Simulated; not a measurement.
## MoSeS (2H monolayer (Janus)): band gap by G0W0 on PBE

Wanted: the fundamental gap of MoSeS (2H monolayer (Janus)) with a many-body correction, and what it costs.

Method: PBE, then G0W0 on it, plane waves, PAW.

**Experimental background.**

- Gap 1.755 eV: optical gap, A-exciton transition energy from PL; photoluminescence; 77 K; monolayer (exfoliated MoSe2 monolayer thermally sulfurized at 800 C) on SiO2/Si (“Lifetime of Excitons in Janus Monolayer MoSSe Prepared from Exfoliated MoSe2”, 2021, arxiv:2112.11211).

### Step 1. The structure

The cell holds 3 atoms: 1 Mo, 1 S and 1 Se. Its edges and angles: a = 3.572 Å, b = 3.572 Å, c = 34.200 Å, α = 90.0°, β = 90.0°, γ = 120.0°. Vacuum lies along c.

Structure file:

```cif
data_structure
_symmetry_space_group_name_H-M 'P 1'
_symmetry_Int_Tables_number 1
_cell_length_a 3.5719
_cell_length_b 3.5719
_cell_length_c 34.2000
_cell_angle_alpha 90.000
_cell_angle_beta 90.000
_cell_angle_gamma 120.000
_cell_volume 377.89
loop_
_atom_site_label
_atom_site_type_symbol
_atom_site_fract_x
_atom_site_fract_y
_atom_site_fract_z
_atom_site_occupancy
Mo1 Mo 0.33333 0.66667 0.50000 1
S2 S 0.66667 0.33333 0.55099 1
Se3 Se 0.66667 0.33333 0.44901 1
```

The start is a generated structure, not a measured one. The default PAW set here is soft_2. Its files were made with PBE. The Coulomb interaction is cut off across the vacuum.

### Step 2. Relaxing the structure

Gaps follow bond lengths, so the structure is brought to rest first.

This step: DFT, PBE, plane waves, PAW.

Contents of input.yaml:

```yaml
crystal:
  lattice:
    - [3.571936595, 0.0, 0.0]
    - [-1.7859682975, 3.093387832, 0.0]
    - [0.0, 0.0, 34.2]
  atoms:
    - { symbol: Mo, position: [0.3333333333, 0.6666666667, 0.5] }
    - { symbol: S, position: [0.6666666667, 0.3333333333, 0.5509877214] }
    - { symbol: Se, position: [0.6666666667, 0.3333333333, 0.4490122786] }
  periodic: [true, true, false]
kpoints:
  mp_grid: { grid: [9, 9, 1] }
hamiltonian:
  xc: pbe
scf:
  occupations: { method: fermi_dirac, width: 0.02 }
relax:
  f_tol: 0.01
  max_steps: 100
  cell: {}
```

The run is started by

```console
$ dft run input.yaml --threads 3 --pin off --max-ram 92160MiB --backend cuda --events-out ev --progress --plain --runs-dir out --devices 1 --max-vram 13GiB
```

Numbers of over 12 decimals in the logs are rounded to 6 here.

The log of the run:

```text
GPUs: using 1 of 1 available (devices: 1).
Engine: dft, x86_64-unknown-linux-gnu
Pseudopotentials: kind: paw
Pseudopotential: Mo, paw, valence charge 14, recommended cutoff 420 eV (normal), Mo.paw
Pseudopotential: S, paw, valence charge 6, recommended cutoff 420 eV (normal), S.paw
Pseudopotential: Se, paw, valence charge 16, recommended cutoff 420 eV (normal), Se.paw
Functional definition: PBE
  parameter kappa = 0.804
  parameter beta = 0.066725
  exchange = pbe_x(kappa = kappa, mu = beta*pi^2/3)
  correlation = pbe_c(beta = beta)
device memory: the entry about to start is reckoned to put 1.8 GiB on a device that reports 54.7 GiB free (of which the cap on the GPU budget leaves the run 13.0 GiB)
GPU FFT provider: cuFFT
GPU libraries: cuBLAS 13.8.2, cuFFT 12.4.0, cuSOLVER 12.3.4
Crystal: 3 atoms, lattice volume = 377.889 Å³
Basis set: ecut = 420 eV, 7273 PW (Γ), exchange–correlation on 48×48×480 points (8 copies of the dense FFT grid, shifted against one another)
Bands: 22, of which v1, the nominal top of the filled ones, is band 18 counted from 1 (17 counted from 0)
Symmetry: 6 space group operations
Space group: P3m1 (ITA 156), of the structure as read, at distance tolerance 7.2e-5 Å
k-points: 12 of 81 (time reversal used)
Non-local potential: Mo, projectors of the file, l = 0: 3, l = 1: 2, l = 2: 2, l = 3: 1
Non-local potential: S, projectors of the file, l = 0: 2, l = 1: 2, l = 2: 2
Non-local potential: Se, projectors of the file, l = 0: 2, l = 1: 2, l = 2: 3, l = 3: 1
PAW form: soft (Blöchl's): semilocal exchange-correlation on the pseudo side does not see the compensation charge
PAW one-centre angular grid: Mo, 590 points (default); XC on 64 Gauss nodes
PAW one-centre angular grid: S, 110 points (default); XC on 64 Gauss nodes
PAW one-centre angular grid: Se, 590 points (default); XC on 64 Gauss nodes
Initial density: superposition of atomic densities (neutral atoms: chi_scale 0, normalization atom), corrected by the library's trained network
Initial wavefunctions: pseudopotential atomic-orbital guess
GPU buffer pool allocated for 138240 grid points (all kernels)
GPU transforms: local potential and band sums: pruned to the plane-wave sphere, on 24×24×240
Functional: x = pbe(κ = 0.804, μ = 0.219515), c = pbe(β = 0.066725)
SCF iter   1: F=—  HF=-11328.119233 eV  |F-HF|=—  |Δ(HF+E_count)|=         —  Δρ=2.16e-3  dr2=4.51e-2  ethr=1.77e-3  ⟨swp⟩=13.0  Hψ=1979  notcnv=0
preconditioner: auto → Resta (q_TF=auto, 1.844 Å⁻¹)  ε∞=2.6  [insulator: Δε(μ)=0.985 eV  Ē_g=6.322 eV  σ=0.020 eV  W_gap=1.00  n_scr=20 (ndim 8)  ℏωp=8.1 eV  f_vac=0.788  D(μ)=0.00/eV (n_scr^D=0)  ε∞_Penn≈2.6  vacuum switching on, ρ_ref=2.9e-3 e/Å³]
SCF iter   2: F=—  HF=-11328.132101 eV  |F-HF|=—  |Δ(HF+E_count)|=   1.29e-2  Δρ=2.33e-3  dr2=1.32e-1  ethr=1.25e-4  ⟨swp⟩=3.9  Hψ=611  notcnv=0
SCF iter   3: F=—  HF=-11328.122605 eV  |F-HF|=—  |Δ(HF+E_count)|=   9.50e-3  Δρ=8.62e-4  dr2=2.43e-3  ethr=1.25e-4  ⟨swp⟩=2.8  Hψ=389  notcnv=0
SCF iter   4: F=—  HF=-11328.124058 eV  |F-HF|=—  |Δ(HF+E_count)|=   1.45e-3  Δρ=3.77e-4  dr2=1.72e-3  ethr=6.76e-6  ⟨swp⟩=3.2  Hψ=519  notcnv=0
SCF iter   5: F=—  HF=-11328.123981 eV  |F-HF|=—  |Δ(HF+E_count)|=   7.71e-5  Δρ=1.65e-4  dr2=1.98e-4  ethr=4.79e-6  ⟨swp⟩=2.3  Hψ=394  notcnv=0
SCF iter   6: F=—  HF=-11328.123940 eV  |F-HF|=—  |Δ(HF+E_count)|=   4.11e-5  Δρ=5.85e-5  dr2=1.76e-5  ethr=5.49e-7  ⟨swp⟩=2.2  Hψ=382  notcnv=0
SCF iter   7: F=—  HF=-11328.124046 eV  |F-HF|=—  |Δ(HF+E_count)|=   1.07e-4  Δρ=1.38e-5  dr2=1.72e-6  ethr=4.89e-8  ⟨swp⟩=3.3  Hψ=531  notcnv=0
SCF iter   8: F=-11328.124047 eV  HF=-11328.124046 eV  |F-HF|=1.06e-7  |Δ(HF+E_count)|=   5.35e-8  Δρ=3.53e-6  dr2=5.19e-8  ethr=2.78e-10  ⟨swp⟩=5.6  Hψ=1353  notcnv=0
SCF 1 converged in 8 iterations: F = -11328.124047 eV  dr2 = 5.19e-8
  greatest PAW one-centre occupation: 1.000 electrons in one spin orbital (limit 2), on the Se atom at site 2 (counted from 0), in its partial waves of l = 2
relax step   1: F+E_penalty+E_count = -11328.12404652 eV  Δ(F+E_penalty+E_count) = +0.000e0 eV  max|allowed force component| = 3.158e0 eV/Å  Δτ_max = 0.0000 Å  P = -12.479 N/m  Ω = 377.889 Å³  fix = [c, alpha, beta]  reactions: c -0.000 N/m  (8 SCF iters, dr2 threshold 1.00e-7 eV, accepted)
[...]
relax step   2: F+E_penalty+E_count = -11328.93025731 eV  Δ(F+E_penalty+E_count) = -8.062e-1 eV  max|allowed force component| = 6.991e-1 eV/Å  Δτ_max = 0.1942 Å  P = -10.020 N/m  Ω = 369.414 Å³  energy of the carried Pulay correction = +1.197e-4 eV  fix = [c, alpha, beta]  reactions: c -0.000 N/m  (10 SCF iters, dr2 threshold 3.00e-7 eV, accepted)
[...]
relax step   3: F+E_penalty+E_count = -11329.37310656 eV  Δ(F+E_penalty+E_count) = -4.428e-1 eV  max|allowed force component| = 1.113e0 eV/Å  Δτ_max = 0.0387 Å  P = -3.350 N/m  Ω = 333.898 Å³  energy of the carried Pulay correction = +6.522e-4 eV  fix = [c, alpha, beta]  reactions: c -0.000 N/m  (8 SCF iters, dr2 threshold 3.00e-7 eV, accepted)
[...]
relax step   4: F+E_penalty+E_count = -11329.48211275 eV  Δ(F+E_penalty+E_count) = -1.090e-1 eV  max|allowed force component| = 3.658e-1 eV/Å  Δτ_max = 0.0915 Å  P = +1.802 N/m  Ω = 306.070 Å³  energy of the carried Pulay correction = +1.108e-3 eV  fix = [c, alpha, beta]  reactions: c +0.000 N/m  (8 SCF iters, dr2 threshold 3.00e-7 eV, accepted)
[...]
relax step   5: F+E_penalty+E_count = -11329.49501890 eV  Δ(F+E_penalty+E_count) = -1.291e-2 eV  max|allowed force component| = 7.403e-2 eV/Å  Δτ_max = 0.0145 Å  P = -0.314 N/m  Ω = 313.959 Å³  energy of the carried Pulay correction = +9.753e-4 eV  fix = [c, alpha, beta]  reactions: c -0.000 N/m  (8 SCF iters, dr2 threshold 3.00e-7 eV, accepted)
[...]
relax step   6: F+E_penalty+E_count = -11329.49540321 eV  Δ(F+E_penalty+E_count) = -3.843e-4 eV  max|allowed force component| = 8.534e-3 eV/Å  Δτ_max = 0.0029 Å  P = -0.002 N/m  Ω = 313.156 Å³  energy of the carried Pulay correction = +9.887e-4 eV  fix = [c, alpha, beta]  reactions: c -0.000 N/m  (5 SCF iters, dr2 threshold 3.00e-7 eV, accepted)
[...]
relax step   7: F+E_penalty+E_count = -11329.49428274 eV  Δ(F+E_penalty+E_count) = +1.120e-3 eV  max|allowed force component| = 8.859e-3 eV/Å  Δτ_max = 0.0000 Å  P = -0.001 N/m  Ω = 313.156 Å³  fix = [c, alpha, beta]  reactions: c -0.000 N/m  stress off target by 1.15e-3 N/m on what of the cell is left free  SCF on the basis re-selected at this cell (its energy is not comparable with the rows above)  (8 SCF iters)
basis re-selected at this cell: Δ(F+E_penalty+E_count) = +1.120e-3 eV, ΔP = +0.000 N/m vs the last step (what re-selecting the basis moved, of the pressure what is left beyond the Pulay correction that the steps carried, after the strain that the cell walked since its last selection, with what the two solves' SCF thresholds leave and, on support functions, any second-order correction that the steps lacked; it is no m [...]
SCF converged after 8 iterations
Free energy (F): -11329.494283 eV
Harris-Foulkes:  -11329.494283 eV  (|F-HF|=1.22e-10)
Internal energy: -11329.494283 eV  (E = F + TS)
E sigma→0 (E₀):  -11329.494283 eV
Fermi energy:    -4.867691 eV
--- Per-component energies (eV) ---
  E_band       = -1096.994605
  E_kinetic    = 666.483103
  E_local      = -93941.856051  (includes V_loc(G=0)·N_el)
  E_nonlocal   = -424.519642
  E_hartree    = 46473.885280
  E_xc         = -385.129822
  E_vxc        = -415.070438  (∫ρ·V_xc dr)
  E_paw        = -5712.752009  (= ΣΔE_a)
  E_vpaw       = 70.198456  (= ΣTr[D̂ρ^β])
  E_aug_tail   = -0.000558  (compensation charges beyond the density's cutoff)
  E_ewald      = 41994.395417
  E_smearing   = -0.000000  (= −TS)
  E_closure    = 0.000000  (closes the sum)
  Σ components = -11329.494283   (vs F -11329.494283, Δ=0.00e0)
--- Forces (eV/Å), atoms counted from 1 ---
  atom   1  Mo     0.00000000    -0.00000000    -0.00014438
  atom   2  S      0.00000000    -0.00000000     0.00885942
  atom   3  Se     0.00000000    -0.00000000    -0.00871337
  max |Σ_I F_I| component: 1.67e-6 eV/Å
--- 2D stress c σ (N/m, compression-positive) ---
       -0.001154       0.000000      -0.000000
       -0.000000      -0.001154      -0.000000
       -0.000000      -0.000000      -0.000000
  P = ½ c Tr σ = -0.0012 N/m
--- Band table (eV; the first three rows and the last of 12) ---
  k-point 0: bands = [... 14 lower, -7.5306, -6.8461, -6.8461, -5.6424, -2.8453, -2.8453, -2.5220, -2.5220]
  k-point 1: bands = [... 14 lower, -7.9107, -7.0630, -6.7243, -5.7217, -3.1808, -3.0256, -2.8001, -2.5251]
  k-point 2: bands = [... 14 lower, -7.9448, -7.1782, -6.9410, -6.1451, -3.6987, -3.2225, -2.9538, -2.0397]
  k-point 11: bands = [... 14 lower, -9.0950, -8.5169, -7.7332, -5.6579, -4.0933, -2.8055, -2.3474, -1.0596]
--- Relaxed structure (6 steps of the walk, 6 accepted, 1 SCFs on fresh bases) ---
  F+E_penalty+E_count = -11329.49428274 eV   max|allowed force component| = 8.859e-3 eV/Å   (the final SCF, on the basis selected at the relaxed cell)
  cell:  # Å, volume = 313.1562 Å³
    - [3.251638, 0, 0]
    - [-1.625819, 2.816001, 0]
    - [0, 0, 34.2]
  atoms:
    - { symbol: Mo, position: [0.333333, 0.666667, 0.501714] }
    - { symbol: S, position: [0.666667, 0.333333, 0.546376] }
    - { symbol: Se, position: [0.666667, 0.333333, 0.451911] }
```

The job ended after 17 s (1 × NVIDIA H100 80GB HBM3 (shared by 6 runs) with 3 threads of AMD EPYC 7R13 (Zen 3), shared host; peak memory 1 GiB).

Step by step:

```tsv
step	energy less that of the first step (eV)	largest force component (eV/Å)	volume (Å³)
1	0.0000	3.1580	377.89
2	-0.8062	0.6991	369.41
3	-1.2491	1.1129	333.90
4	-1.3581	0.3658	306.07
5	-1.3710	0.0740	313.96
6	-1.3714	0.0085	313.16
7*	-1.3702	0.0089	313.16
```

Relaxation steps marked * repeat the geometry before them on a plane-wave basis chosen anew for their cell, so energy and pressure can jump there.

The run keeps the 6 symmetry operations that it works with, so distortions that break them were not tested.

```tsv
cell as run	before	after	change
a (Å)	3.572	3.252	-9.0 %
b (Å)	3.572	3.252	-9.0 %
```

The atoms that moved most (Å, along periodic axes as changes of fractional coordinates times the final cell, across vacuum about the mean position):

```tsv
atom	dx	dy	dz	length
S2	0.000	0.000	-0.158	0.158
Se3	0.000	0.000	0.099	0.099
Mo1	0.000	0.000	0.059	0.059
```

The relaxed structure:

```
Mo S Se
1.0
     3.25164    0.00000    0.00000
    -1.62582    2.81600    0.00000
     0.00000    0.00000   34.20000
Mo S Se
1 1 1
Direct
  0.33333 0.66667 0.50171
  0.66667 0.33333 0.54638
  0.66667 0.33333 0.45191
```

### Step 3. Bands along the symmetry lines

The cheap functional maps the bands first; the places of the edges decide which points the dearer methods must see.

The cell differs from the one that the last finished run ended in (c 34.200 → 29.700 Å).

Contents of input.yaml:

```yaml
crystal:
  lattice:
    - [3.2516375211, 0.0, 0.0]
    - [-1.6258187606, 2.8160006972, 0.0]
    - [0.0, 0.0, 29.7]
  atoms:
    - { symbol: Mo, position: [0.3333333333, 0.6666666667, 0.5029600237] }
    - { symbol: S, position: [0.6666666667, 0.3333333333, 0.5543890732] }
    - { symbol: Se, position: [0.6666666667, 0.3333333333, 0.4456109268] }
  periodic: [true, true, false]
kpoints:
  mp_grid: { grid: [6, 6, 1] }
  band_path:
    path:
      - [0, 0, 0]
      - [0.5, 0, 0]
      - [0.3333333333333, 0.3333333333333, 0]
      - [0, 0, 0]
    npoints: 10
hamiltonian:
  xc: pbe
scf:
  occupations: { method: fermi_dirac, width: 0.02 }
  n_extra_bands: 5
output:
  eigenvalues: true
  forces: true
  stress: true
  write_density: true
  write_potential: true
  elf: true
  volumetric_format: npy
```

The log of the run:

```text
[...]
GPUs: using 1 of 1 available (devices: 1).
[...]
GPU FFT provider: cuFFT
GPU libraries: cuBLAS 13.8.2, cuFFT 12.4.0, cuSOLVER 12.3.4
Crystal: 3 atoms, lattice volume = 271.951 Å³
Basis set: ecut = 420 eV, 5427 PW (Γ), exchange–correlation on 48×48×400 points (8 copies of the dense FFT grid, shifted against one another)
Bands: 23, of which v1, the nominal top of the filled ones, is band 18 counted from 1 (17 counted from 0)
Symmetry: 6 space group operations
[...]
k-points: 7 of 36 (time reversal used)
[...]
GPU buffer pool allocated for 115200 grid points (all kernels)
[...]
SCF iter   1: F=—  HF=-11329.495813 eV  |F-HF|=—  |Δ(HF+E_count)|=         —  Δρ=2.94e-3  dr2=1.44e-1  ethr=1.77e-3  ⟨swp⟩=15.9  Hψ=1376  notcnv=0
[...]
SCF iter   9: F=-11329.493230 eV  HF=-11329.493230 eV  |F-HF|=9.82e-9  |Δ(HF+E_count)|=   2.19e-7  Δρ=2.09e-6  dr2=2.32e-8  ethr=2.78e-10  ⟨swp⟩=24.7  Hψ=1913  notcnv=0
SCF 1 converged in 9 iterations: F = -11329.493230 eV  dr2 = 2.32e-8
[...]
NSCF: frozen V_eff on 31 k-points, pencils in batches of 32, up to order 104
SCF converged after 9 iterations
Free energy (F): -11329.493230 eV
[...]
Internal energy: -11329.493230 eV  (E = F + TS)
E sigma→0 (E₀):  -11329.493230 eV
Fermi energy:    -4.867652 eV
[...]
--- Forces (eV/Å), atoms counted from 1 ---
  atom   1  Mo     0.00000000     0.00000000     0.00174227
  atom   2  S      0.00000000    -0.00000000     0.01108159
  atom   3  Se     0.00000000    -0.00000000    -0.01280688
  max |Σ_I F_I| component: 1.70e-5 eV/Å
--- 2D stress c σ (N/m, compression-positive) ---
       -0.001849       0.000000       0.000000
        0.000000      -0.001849       0.000000
        0.000000       0.000000       0.000000
  P = ½ c Tr σ = -0.0018 N/m
--- Band table (eV; the first three rows and the last of 7) ---
  k-point 0: bands = [... 14 lower, -7.5296, -6.8454, -6.8454, -5.6422, -2.8446, -2.8446, -2.5204, -2.5204, ... 1 higher]
  k-point 1: bands = [... 14 lower, -7.8896, -7.2054, -6.7723, -5.8846, -3.5227, -3.0864, -3.0003, -2.2893, ... 1 higher]
  k-point 2: bands = [... 14 lower, -8.3174, -7.3117, -6.7586, -6.5295, -3.5673, -3.5267, -2.3957, -1.6628, ... 1 higher]
  k-point 6: bands = [... 14 lower, -9.0938, -8.5162, -7.7323, -5.6561, -4.0931, -2.8046, -2.3457, -1.0590, ... 1 higher]
```

Wall time 10 s (1 × NVIDIA H100 80GB HBM3 (shared by 6 runs) with 3 threads); peak memory 1 GiB.

This step gave:

```
filled bands                    : 18
gap                             : 1.549 eV
valence top at                  : Γ
conduction bottom at            : K
least direct gap                : 1.563 eV
cell height                     : 29.7 Å
thickness between outer atoms   : 3.231 Å
ionisation potential (top face) : 6.021 eV
electron affinity (top face)    : 4.472 eV
```

The gap is indirect, with the least direct gap 0.014 eV higher.

The electronic bands at the labelled points (eV, zero at the top of the highest nominally filled band):

```tsv
point	band 15	band 16	band 17	band 18	band 19	band 20	band 21	band 22
Γ	-1.89	-1.20	-1.20	0.00	2.80	2.80	3.12	3.12
halfway	-2.39	-1.45	-1.40	-0.64	1.93	2.32	2.81	3.72
M	-2.96	-1.86	-0.77	-0.61	2.06	2.48	3.67	4.16
halfway	-3.03	-2.28	-1.86	-0.25	1.95	2.77	3.32	4.13
K	-3.45	-2.87	-2.09	-0.01	1.55	2.84	3.30	4.58
halfway	-3.01	-1.79	-1.15	-0.59	1.73	2.30	2.61	4.00
Γ	-1.89	-1.20	-1.20	0.00	2.80	2.80	3.12	3.12
```

ELF in the ca plane at fractional y = 0.333, with atoms of S and Se within 0.2 Å of it. It is the smooth field of the valence electrons, not physical close to the nuclei.

Ten even steps from '0' (0.00) to '9' (0.94), each cell a mean:
```
00000000013578887752126888886410000000000000
00000000125899854763247746998741000000000000
00000000136899722663247403999742000000000000
00000000025799855763247756998631000000000000
00000000012578877752125888876310000000000000
00000000000123455422322454321000000000000000
00000000000000122212321121000000000000000000
00000000000124555422222455431000000000000000
```
Columns run along c (16.0 Å, from fractional 0.26 to 0.80 of the cell), rows up along a (3.3 Å). Atoms in or near the plane, at fractional coordinates: S at (0.55, 0.67), Se at (0.45, 0.67).

Electrostatic potential energy in the ca plane at fractional y = 0.333, with atoms of S and Se within 0.2 Å of it. With pseudopotentials it is smooth inside the atoms' cores, unlike the true potential.

Ten even steps from '0' (-32 eV) to '9' (0 eV), each cell a mean:
```
99999999999999999853236777763258999999999999
99999999999999999624423788610005899999999999
99999999999999998525642788600003899999999999
99999999999999999623423788620005999999999999
99999999999999999863346766764358999999999999
99999999999999999988777644678889999999999999
99999999999999999998887533578999999999999999
99999999999999999987777644678889999999999999
```
Columns run along c (16.0 Å, from fractional 0.20 to 0.74 of the cell; values clipped at the 3rd and 97th percentile), rows up along a (3.3 Å). Atoms in or near the plane, at fractional coordinates: S at (0.55, 0.67), Se at (0.45, 0.67).

[end of part 1 of 2]

[Paths, hosts, dates, memory and timing lines, banners, echoed tables and standing remarks are left out of the program output.]

[Logs are printed without paths, hosts, clocks, repeated set-up lines and the standing remarks that a program may print on its own settings, such as how far it seeks lower states.]

[Runs of the session that timed out or met a known fault of the program may be left out.]

[Cells called generated may have been cut or substituted from an entry of the Crystallography Open Database or the Materials Project.]

[Hosts, paths, dates, database ids (printed as entryN), source tags and the programs' standing remarks are cut or masked in the printed files.]
